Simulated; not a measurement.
# V_S (+1) in a 384-atom cell of K2S (Fm-3m)

How does the lattice of K2S (Fm-3m) respond to V_S at charge +1, and which states lie at the filling edge? The model is a cell of 384 host atoms with 1 S taken out.

Program: an electronic-structure code. Level of theory: plane-wave PAW DFT, PBEsol; relaxation and single points of a defect supercell at fixed charge in a uniform background. Results are calculated unless marked as measured.

## Step 1: Starting point

The cell holds 383 atoms: 256 K and 127 S. Cell: a = 25.409 Å, b = 25.409 Å, c = 25.409 Å, α = 109.5°, β = 109.5°, γ = 109.5°. It derives from K2S (space group Fm-3m). Nearest the centre at fractional (0.500, 0.500, 0.500): K305 at 3.18 Å, K173 at 3.18 Å, K337 at 3.18 Å, K338 at 3.18 Å, K341 at 3.18 Å, K260 at 3.18 Å, K358 at 3.18 Å, K16 at 3.18 Å. The cell carries charge +1.

Screening for the image-charge correction: ε∞ = 3.16, ε0 = 6.15, computed on the host (DFPT, PBEsol).

The cell's shortest repeat is 25.4 Å.

Spin is on, and the cell's moment is fixed at 1 μB.

## Step 2: The atoms on their starting sites, PBEsol

The cell holds 1 electron fewer than the neutral one, with a uniform background that keeps it neutral on the whole. The electron count is odd, so at least one spin is unpaired; this run locks the moment at 1 μB.

qp1_M1.ideal/input.yaml reads:

```yaml
crystal:
  lattice:
    - [-7.334835, 7.334835, 7.334835]
    - [7.334835, -7.334835, 7.334835]
    - [7.334835, 7.334835, -7.334835]
  atoms:
    - { symbol: K, position: [0.0, 0.0, 0.25] }
    - { symbol: K, position: [0.0, 0.25, 0.0] }
    - { symbol: K, position: [0.0, 0.5, 0.75] }
    - { symbol: K, position: [0.0, 0.75, 0.5] }
    - { symbol: K, position: [0.25, 0.0, 0.0] }
    - { symbol: K, position: [0.25, 0.25, 0.75] }
    - { symbol: K, position: [0.25, 0.5, 0.5] }
    - { symbol: K, position: [0.25, 0.75, 0.25] }
    - { symbol: K, position: [0.5, 0.0, 0.75] }
    - { symbol: K, position: [0.5, 0.25, 0.5] }
    - { symbol: K, position: [0.5, 0.5, 0.25] }
    - { symbol: K, position: [0.5, 0.75, 0.0] }
    - { symbol: K, position: [0.75, 0.0, 0.5] }
    - { symbol: K, position: [0.75, 0.25, 0.25] }
    - { symbol: K, position: [0.75, 0.5, 0.0] }
    - { symbol: K, position: [0.75, 0.75, 0.75] }
    - { symbol: K, position: [0.0, 0.0, 0.75] }
    - { symbol: K, position: [0.0, 0.25, 0.5] }
    - { symbol: K, position: [0.0, 0.5, 0.25] }
    - { symbol: K, position: [0.0, 0.75, 0.0] }
    - { symbol: K, position: [0.25, 0.0, 0.5] }
    - { symbol: K, position: [0.25, 0.25, 0.25] }
    - { symbol: K, position: [0.25, 0.5, 0.0] }
    - { symbol: K, position: [0.25, 0.75, 0.75] }
    - { symbol: K, position: [0.5, 0.0, 0.25] }
    - { symbol: K, position: [0.5, 0.25, 0.0] }
    - { symbol: K, position: [0.5, 0.5, 0.75] }
    - { symbol: K, position: [0.5, 0.75, 0.5] }
    - { symbol: K, position: [0.75, 0.0, 0.0] }
    - { symbol: K, position: [0.75, 0.25, 0.75] }
    - { symbol: K, position: [0.75, 0.5, 0.5] }
    - { symbol: K, position: [0.75, 0.75, 0.25] }
    - { symbol: S, position: [0.0, 0.0, 0.0] }
    - { symbol: S, position: [0.0, 0.25, 0.75] }
    - { symbol: S, position: [0.0, 0.5, 0.5] }
    - { symbol: S, position: [0.0, 0.75, 0.25] }
    - { symbol: S, position: [0.25, 0.0, 0.75] }
    - { symbol: S, position: [0.25, 0.25, 0.5] }
    - { symbol: S, position: [0.25, 0.5, 0.25] }
    - { symbol: S, position: [0.25, 0.75, 0.0] }
    - { symbol: S, position: [0.5, 0.0, 0.5] }
    - { symbol: S, position: [0.5, 0.25, 0.25] }
    - { symbol: S, position: [0.5, 0.5, 0.0] }
    - { symbol: S, position: [0.5, 0.75, 0.75] }
    - { symbol: S, position: [0.75, 0.0, 0.25] }
    - { symbol: S, position: [0.75, 0.25, 0.0] }
    - { symbol: S, position: [0.75, 0.5, 0.75] }
    - { symbol: S, position: [0.75, 0.75, 0.5] }
  supercell: [2, 2, 2]
  defects: [{ vacancy: 368 }]
total_charge: 1
basis:
  ecutwfc: 420
  xc_grid: 2
hamiltonian:
  xc: pbesol
kpoints:
  mp_grid: { grid: [1, 1, 1] }
magnetization:
  spin_polarized: true
  initial_magnetization: 1
  spin_locking: { lock_magnetization: hard }
scf:
  occupations: { method: fermi_dirac, width: 0.01 }
  max_iter: 80
output:
  forces: true
  charged_corrections:
    epsilon: 3.16
    static_epsilon: 6.15
    defect_position: [0.5, 0.5, 0.5]
  eigenvalues: true
checkpoint:
  write: "../qp1_M1.ideal.run"
  compress: false
  write_wavefunctions: false
  write_every: 100000
```

Command:

```bash
> dft run input.yaml --threads 32 --pin off --max-ram 131891MiB --backend cuda --events-out ev --progress --plain --runs-dir out
```

Numbers of over 12 decimals in the logs are rounded to 6 here.

The program printed:

```text
[... repeated set-up lines and file paths are left out, and long positions are rounded to six places ...]
Engine: dft, aarch64-unknown-linux-gnu
Pseudopotentials: kind: paw
Pseudopotential: K, paw, valence charge 9, recommended cutoff 420 eV (normal), K.paw
Pseudopotential: S, paw, valence charge 6, recommended cutoff 420 eV (normal), S.paw
Functional definition: PBEsol
  exchange = pbesol_x
  correlation = pbesol_c
device memory: the entry about to start is reckoned to put 82.9 GiB on a device that reports 182.5 GiB free
GPU FFT provider: cuFFT
GPU libraries: cuBLAS 13.8.1, cuFFT 12.4.0, cuSOLVER 12.3.2
GPU matrix products: emulated (plane waves: as basis.precision tells), large ones in fixed point in workspaces of 1.00 GiB
Crystal: 383 atoms, lattice volume = 12627.606 Å³
Basis set: ecut = 420 eV, 246617 PW (Γ), exchange–correlation on 360×360×360 points (8 copies of the dense FFT grid, shifted against one another)
Bands: 1916, of which v1, the nominal top of the filled ones, is band 1533 counted from 1 (1532 counted from 0)
Symmetry: 48 space group operations
Space group: Im-3m (ITA 229), of the structure as read, at distance tolerance 2.3e-4 Å
Magnetic group: BNS 229.140 (UNI 1642), of the structure as read, at distance tolerance 2.3e-4 Å
k-points: 1
Non-local potential: K, projectors of the file, l = 0: 3, l = 1: 2, l = 2: 2
Non-local potential: S, projectors of the file, l = 0: 2, l = 1: 2, l = 2: 2
PAW form: soft (Blöchl's): semilocal exchange-correlation on the pseudo side does not see the compensation charge
PAW frozen core: K, regenerated for the run's functional, and the local potential with it (the file was generated under x = pbe(κ = 0.804, μ = 0.219515), c = pbe(β = 0.066725))
PAW frozen core: S, regenerated for the run's functional, and the local potential with it (the file was generated under x = pbe(κ = 0.804, μ = 0.219515), c = pbe(β = 0.066725))
PAW one-centre angular grid: K, 110 points (default); XC on 64 Gauss nodes
PAW one-centre angular grid: S, 110 points (default); XC on 64 Gauss nodes
Initial density: superposition of atomic densities (chi_scale 0.1, normalization cell, long waves kept (reshape's long-wave potential 0.26 eV rms))
Starting moments: Σ|m| = 1 μB on 383 of 383 sites
Initial wavefunctions: pseudopotential atomic-orbital guess
GPU buffer pool allocated for 5832000 grid points (all kernels)
GPU transforms: local potential and band sums: pruned to the plane-wave sphere, on 180×180×180
Functional: x = pbesol(κ = 0.804, μ = 0.123457), c = pbesol(β = 0.046)
iter 1 solved again at ethr=2.48e-3 eV; its pass at ethr=3.10e-3 eV (dr2=7.61e1 eV) is discarded
SCF iter   1: F=—  HF=-500916.141931 eV  |Δ(HF+E_count)|=         —  Δρ=1.04e-2 (↑1.03e-2 ↓1.04e-2)  dr2=7.60e1  dr2_m=2.14e-2  M=1.000 μB ∫|m|=1.052 μB  Hψ=67070
preconditioner: auto → Resta (q_TF=auto, 2.155 Å⁻¹)  ε∞=2.5  [insulator: Δε(μ)=0.553 eV  Ē_g=13.761 eV  σ=0.010 eV  W_gap=1.00  n_scr=2122 (ndim 8)  ℏωp=16.7 eV  f_vac=0.000  D(μ)=0.00/eV (n_scr^D=0)  ε∞_Penn≈2.5]
spin=Collinear: Resta preconditioning applied to the charge; magnetization (m = ρ↑ − ρ↓) channel mixes plain (no charge-response kernel on spin).
SCF iter   2: F=—  HF=-500904.285387 eV  |Δ(HF+E_count)|=    1.19e1  Δρ=6.74e-3 (↑6.68e-3 ↓6.74e-3)  dr2=3.78e1  dr2_m=1.23e-2  M=1.000 μB ∫|m|=1.043 μB  Hψ=4413
SCF iter   3: F=—  HF=-500898.169952 eV  |Δ(HF+E_count)|=    6.12e0  Δρ=1.64e-3 (↑1.64e-3 ↓1.64e-3)  dr2=2.67e0  dr2_m=3.71e-4  M=1.000 μB ∫|m|=1.192 μB  Hψ=5657
SCF iter   4: F=—  HF=-500899.291492 eV  |Δ(HF+E_count)|=    1.12e0  Δρ=5.03e-4 (↑5.03e-4 ↓4.90e-4)  dr2=3.01e-1  dr2_m=7.18e-5  M=1.000 μB ∫|m|=1.065 μB  Hψ=6309
SCF iter   5: F=—  HF=-500899.497524 eV  |Δ(HF+E_count)|=   2.06e-1  Δρ=1.72e-4 (↑1.68e-4 ↓1.72e-4)  dr2=2.08e-2  dr2_m=2.47e-5  M=1.000 μB ∫|m|=1.057 μB  Hψ=4883
SCF iter   6: F=—  HF=-500899.562193 eV  |Δ(HF+E_count)|=   6.47e-2  Δρ=5.43e-5 (↑5.31e-5 ↓5.43e-5)  dr2=1.81e-3  dr2_m=2.18e-6  M=1.000 μB ∫|m|=1.037 μB  Hψ=6516
SCF iter   7: F=—  HF=-500899.562503 eV  |Δ(HF+E_count)|=   3.10e-4  Δρ=1.49e-5 (↑1.49e-5 ↓1.46e-5)  dr2=2.54e-4  dr2_m=6.68e-8  M=1.000 μB ∫|m|=1.033 μB  Hψ=5576
SCF iter   8: F=—  HF=-500899.564708 eV  |Δ(HF+E_count)|=   2.20e-3  Δρ=3.52e-6 (↑3.45e-6 ↓3.52e-6)  dr2=7.32e-6  dr2_m=3.12e-8  M=1.000 μB ∫|m|=1.032 μB  Hψ=6008
SCF iter   9: F=—  HF=-500899.564730 eV  |Δ(HF+E_count)|=   2.27e-5  Δρ=8.57e-7 (↑8.45e-7 ↓8.57e-7)  dr2=4.18e-7  dr2_m=1.56e-9  M=1.000 μB ∫|m|=1.032 μB  Hψ=5628
SCF iter  10: F=-500899.564732 eV  HF=-500899.564732 eV  |Δ(HF+E_count)|=   1.29e-6  Δρ=2.99e-7 (↑2.60e-7 ↓2.99e-7)  dr2=9.70e-8  dr2_m=1.49e-10  M=1.000 μB ∫|m|=1.032 μB  Hψ=23494
SCF 1 converged in 10 iterations: F = -500899.564732 eV  dr2 = 9.70e-8
  greatest PAW one-centre occupation: 0.987 electrons in one spin orbital (limit 2), on the K atom at site 172 (counted from 0), in its partial waves of l = 0
SCF converged after 10 iterations
Stability checked in part: among states of this total moment the steps that led to this state did not find it unstable. No probe was made; neither looks for a lower state of another moment (fixed_total_moment; see scf.lower_state_search)
Magnetization: 1.0000 μB (1533.0000 up, 1532.0000 down)
Absolute magnetization: 1.0327 μB (∫|ρ↑−ρ↓|, with the PAW one-centre terms)
Spin contamination: 0.0013 ħ² per cell (⟨S²⟩ above its minimum at these occupations)
Per-site moments (μB) at R_I (Å): [(3.906989096340495e-6, 1.310132), (3.9069890962813685e-6, 1.310132), (2.844593127918852e-6, 1.310132), [... 6 left out ...]
Free energy (F): -500899.564732 eV
Harris-Foulkes:  -500899.564732 eV  (|F-HF|=2.04e-8)
Internal energy: -500899.564732 eV  (E = F + TS)
E sigma→0 (E₀):  -500899.564732 eV
Fermi energy:    3.571567 (↑ 4.086522, ↓ 3.395719) eV
--- Per-component energies (eV) ---
  E_band       = -28464.376712
  E_kinetic    = 78626.446719
  E_local      = -173962.383801  (includes V_loc(G=0)·N_el)
  E_nonlocal   = 7103.713855
  E_hartree    = 60530.594577
  E_xc         = -46477.095336
  E_vxc        = -53129.889898  (∫ρ·V_xc dr)
  E_paw        = -269213.793780  (= ΣΔE_a)
  E_vpaw       = -8163.450108  (= ΣTr[D̂ρ^β])
  E_aug_tail   = -0.000555  (compensation charges beyond the density's cutoff)
  E_ewald      = -157542.532573
  E_core_change = 35.486162  (= ΣΔE_core)
  E_smearing   = -0.000000  (= −TS)
  E_closure    = 0.000000  (closes the sum)
  E_deformation_potential = 10.403179  (in the stress; not in F)
  Σ components = -500899.564732   (vs F -500899.564732, Δ=0.00e0)
--- Forces (eV/Å), atoms counted from 1 ---
  atom   1  K     -0.00469441    -0.00469441    -0.01161911
  atom   2  K     -0.00469441    -0.01161911    -0.00469441
  [... 4 atoms left out ...]
  [... 377 more lines of this table ...]
  max |Σ_I F_I| component: 3.37e-16 eV/Å
--- Charged-cell corrections in eV (Makov–Payne, q = +1.000 e, ε = 3.160 of the electrons, 6.150 with the ions) ---
  F (periodic)     = -500899.564732  (uncorrected; the corrections below are reported, never added to it)
  E_corr1          = +0.282614  (monopole, q²α_M/2εL)
  F Makov-Payne    = n/a  (the rows are of the electrons' constant alone; dft place-levels tells what screens the charge)
  no potential alignment in this run, which stands beside a crystal: run the host's input off dft write-host-input, and read the two finished runs by dft place-levels (neither reads a slab, a wire or a sheet, whose cell leaves a vacuum)
--- Band table (eV) ---
  k-point 0 ↑: bands = ["-27.3204", "-27.3038", "-27.3038", "-27.3038", "-27.2876", "-27.2876", "-27.2876", "-27.2718", "-26.4530", [... rest cut ...]
  k-point 0 ↓: bands = ["-27.3084", "-27.2920", "-27.2920", "-27.2920", "-27.2759", "-27.2759", "-27.2759", "-27.2601", "-26.4530", [... rest cut ...]
```

Elapsed: 22 s, on 1 × NVIDIA GB200 with 32 threads of Arm Neoverse V2, shared host; peak memory 4.5 GiB; 53 s of CPU time.

Reading the cycles: dr2 is the Hartree energy of the density residual (eV), the measure of convergence; HF is the Harris–Foulkes estimate of the energy, which meets the free energy F at convergence.

The largest moments in the atoms' spheres: K358 0.01, K173 0.01, K341 0.01, K16 0.01, K337 0.01, K305 0.01 μB.

## Step 3: Relaxation

Each atom starts 0.05 Å or so off its site in a random direction: a symmetric start keeps its symmetry, and would miss off-centre moves and Jahn–Teller distortions.

qp1_M1.relax/input.yaml, as its differences from qp1_M1.ideal/input.yaml of step 2:

```diff
@@ -69,3 +69,3 @@
 scf:
-  occupations: { method: fermi_dirac, width: 0.01 }
+  occupations: { method: fixed }
   max_iter: 80
@@ -77,7 +77,10 @@
     defect_position: [0.5, 0.5, 0.5]
-  eigenvalues: true
+relax:
+  f_tol: 0.02
+  max_steps: 60
+  random_displacement: { amplitude: 0.05, seed: 18 }
 checkpoint:
-  write: "../qp1_M1.ideal.run"
+  write: "../qp1_M1.relax.run"
   compress: false
-  write_wavefunctions: false
+  write_wavefunctions: true
   write_every: 100000
```

The program printed:

```text
[...]
GPU FFT provider: cuFFT
GPU libraries: cuBLAS 13.8.1, cuFFT 12.4.0, cuSOLVER 12.3.2
[...]
Crystal: 383 atoms, lattice volume = 12627.606 Å³
Basis set: ecut = 420 eV, 246617 PW (Γ), exchange–correlation on 360×360×360 points (8 copies of the dense FFT grid, shifted against one another)
Bands: 1916, of which v1, the nominal top of the filled ones, is band 1533 counted from 1 (1532 counted from 0)
Symmetry: 1 space group operations
k-points: 1
[...]
Starting moments: Σ|m| = 1 μB on 383 of 383 sites
[...]
GPU buffer pool allocated for 5832000 grid points (all kernels)
[...]
SCF iter   9: F=-500898.408310 eV  HF=-500898.408308 eV  |Δ(HF+E_count)|=   6.12e-5  Δρ=1.28e-6 (↑1.28e-6 ↓1.26e-6)  dr2=1.37e-6  dr2_m=2.71e-9  M=1.000 μB ∫|m|=1.033 μB  Hψ=7730
SCF 1 converged in 9 iterations: F = -500898.408310 eV  dr2 = 1.37e-6
[...]
relax step   1: F+E_penalty+E_count = -500898.40831019 eV  Δ(F+E_penalty+E_count) = +0.000e0 eV  max|allowed force component| = 3.917e-1 eV/Å  Δτ_max = 0.0000 Å  (9 SCF iters, dr2 threshold 1.00e-5 eV, accepted)
[...]
relax step   2: F+E_penalty+E_count = -500899.88976026 eV  Δ(F+E_penalty+E_count) = -1.481e0 eV  max|allowed force component| = 9.880e-2 eV/Å  Δτ_max = 0.1788 Å  (7 SCF iters, dr2 threshold 9.59e-6 eV, accepted)
relax step   3: F+E_penalty+E_count = -500900.05754414 eV  Δ(F+E_penalty+E_count) = -1.678e-1 eV  max|allowed force component| = 1.338e-2 eV/Å  Δτ_max = 0.0997 Å  (7 SCF iters, dr2 threshold 6.10e-7 eV, accepted)
[...]
relax step   4: F+E_penalty+E_count = -500900.05754420 eV  Δ(F+E_penalty+E_count) = -5.524e-8 eV  max|allowed force component| = 1.338e-2 eV/Å  Δτ_max = 0.0000 Å  (2 SCF iters, accepted)
NSCF: frozen V_eff on 1 k-points
the search or the solves at the SCF's close may have found levels that the self-consistency loop had missed (the run counts none). By its estimate they hold under 1e-12 electrons; where the run keeps them, the occupations were computed again with them
the band table was solved once a step of the walk had ended and its energy, with any forces and stress, was formed, with the checks that follow a solve (17883 applications of the Hamiltonian). They found nothing against the state; [...]
SCF converged after 2 iterations
Magnetization: 1.0000 μB (1533.0000 up, 1532.0000 down)
Absolute magnetization: 1.0248 μB (∫|ρ↑−ρ↓|, with the PAW one-centre terms)
[...]
Per-site moments (μB) at R_I (Å): [(8.383156846220152e-6, 1.308662), (8.41607132975123e-6, 1.309077), (7.317254429809299e-6, 1.308525), [... 6 left out ...]
Free energy (F): -500900.057544 eV
[...]
Internal energy: -500900.057544 eV  (E = F + TS)
E sigma→0 (E₀):  -500900.057544 eV
Fermi energy:    3.848861 (↑ 3.848861, ↓ 2.719768) eV
[...]
--- Forces (eV/Å), atoms counted from 1 ---
  atom   1  K     -0.00065881    -0.00300184    -0.00474329
  atom   2  K     -0.00093343    -0.00041278    -0.00292391
  [... 4 atoms left out ...]
  [... 377 more lines of this table ...]
  max |Σ_I F_I| component: 5.58e-5 eV/Å
--- Charged-cell corrections in eV (Makov–Payne, q = +1.000 e, ε = 6.150) ---
[...]
E_corr1          = +0.145213  (monopole, q²α_M/2εL)
  F Makov-Payne    = -500899.912331  (F + E_corr1; no measured alignment; for a localised charge, not one spread in a band: unchecked)
[...]
--- Band table (eV) ---
[...]
--- Relaxed structure (4 steps of the walk, 4 accepted, 0 SCFs on fresh bases) ---
  F+E_penalty+E_count = -500900.05754420 eV   max|allowed force component| = 1.338e-2 eV/Å
  atoms:
    - { symbol: K, position: [2.6683544134681325e-5, -1.4647453284860612e-5, 0.124890] }
    - { symbol: K, position: [-0.000125, 0.124933, -0.000290] }
    [... 4 atoms left out ...]
  [... 377 more lines of this table ...]
```

Run time: 47 s. Hardware: 1 × NVIDIA GB200 with 32 threads; peak memory 22 GiB.

The steps of the relaxation:

```csv
step,energy less that of the first step (eV),largest force component (eV/Å)
1,0.0000,0.3917
2,-1.4814,0.0988
3,-1.6492,0.0134
4,-1.6492,0.0134
```

The atoms that moved most (Å, from the sites as typed, ahead of the random displacement, the mean shift of all atoms taken out):

```csv
atom,dx,dy,dz,length
K173,0.132,-0.133,-0.130,0.228
K260,-0.127,0.130,-0.130,0.223
K341,-0.127,0.131,0.129,0.223
K305,-0.130,-0.125,0.131,0.223
K338,0.130,-0.128,0.127,0.222
K16,-0.126,-0.128,-0.130,0.222
K358,0.128,0.127,0.128,0.221
K337,0.127,0.126,-0.127,0.220
```

The largest force component ends at 0.0134 eV/Å, within the tolerance of 0.02 eV/Å. The energy fell by 1.65 eV, counted from the randomly displaced start.

Neighbours of the ideal centre at the end:

```csv
atom,distance (Å)
K337,3.392
K358,3.395
K260,3.399
K338,3.399
K16,3.400
K341,3.400
K305,3.403
K173,3.403
```

From the caveats of place-levels on the PBEsol run of this state at the zone centre alone, each cut to its opening words:

- charge +1 (1 μB): how wide its charge is, is not read beside other atoms or cores, and a band state would take no correction
- charge +1 (1 μB): its only k-point is the zone centre, where a defect's energies can be off by tenths of an eV or more

## Step 4: Summary of results

```
charge                                                                      : +1
total moment                                                                : 1.00 μB, locked in the input
energy gained in the first finished relaxation of this state as set up      : 1.65 eV, from the randomly displaced start
largest displacement from the ideal sites                                   : 0.23 Å
atoms nearest to the centre                                                 : K 3.39, K 3.40, K 3.40, K 3.40, K 3.40, K 3.40, K 3.40, K 3.40 Å
correction by place-levels, image charge and alignment (PBEsol)             : 0.14 eV
largest moment in an atom's sphere (PBEsol, zone centre alone, ideal sites) : 0.01 μB on K358, 3.2 Å from the centre; 7 or more others come within a tenth of that
```

What this shows: At charge +1 the cell relaxes by 1.65 eV from its start (a figure that depends in part on that start) in its first finished relaxation; after the last one (PBEsol) atoms stand up to 0.23 Å from the ideal sites. place-levels (PBEsol) holds charge +1 at 1 μB, and puts (+1/0) at 1.78 eV above the valence top, with a gap of 2.35 eV. Counted from the ideal sites, the relaxation gains 0.49 eV. Under PBEsol, the energy fell by 1.649 eV from the randomly displaced start; against the sites as typed, K173 ends farthest off, by 0.23 Å, once the mean shift is taken out. The character of the states at the filling edge was not obtained, because no run with that analysis finished for this charge. What this leaves open: PBEsol makes the gap too small and tends to spread out bound carriers.

[Logs are printed without paths, hosts, clocks, repeated set-up lines and the standing remarks that a program may print on its own settings, such as how far it seeks lower states.]

[Hosts, paths, dates, database ids (printed as entryN), source tags and the programs' standing remarks are cut or masked in the printed files.]

[A defect's name tells the site on which it was built; relaxed atoms can leave that site.]

[For some hosts the program warned that the k-mesh of the response run may be too coarse for force constants and the static dielectric constant; such warnings are not shown here.]
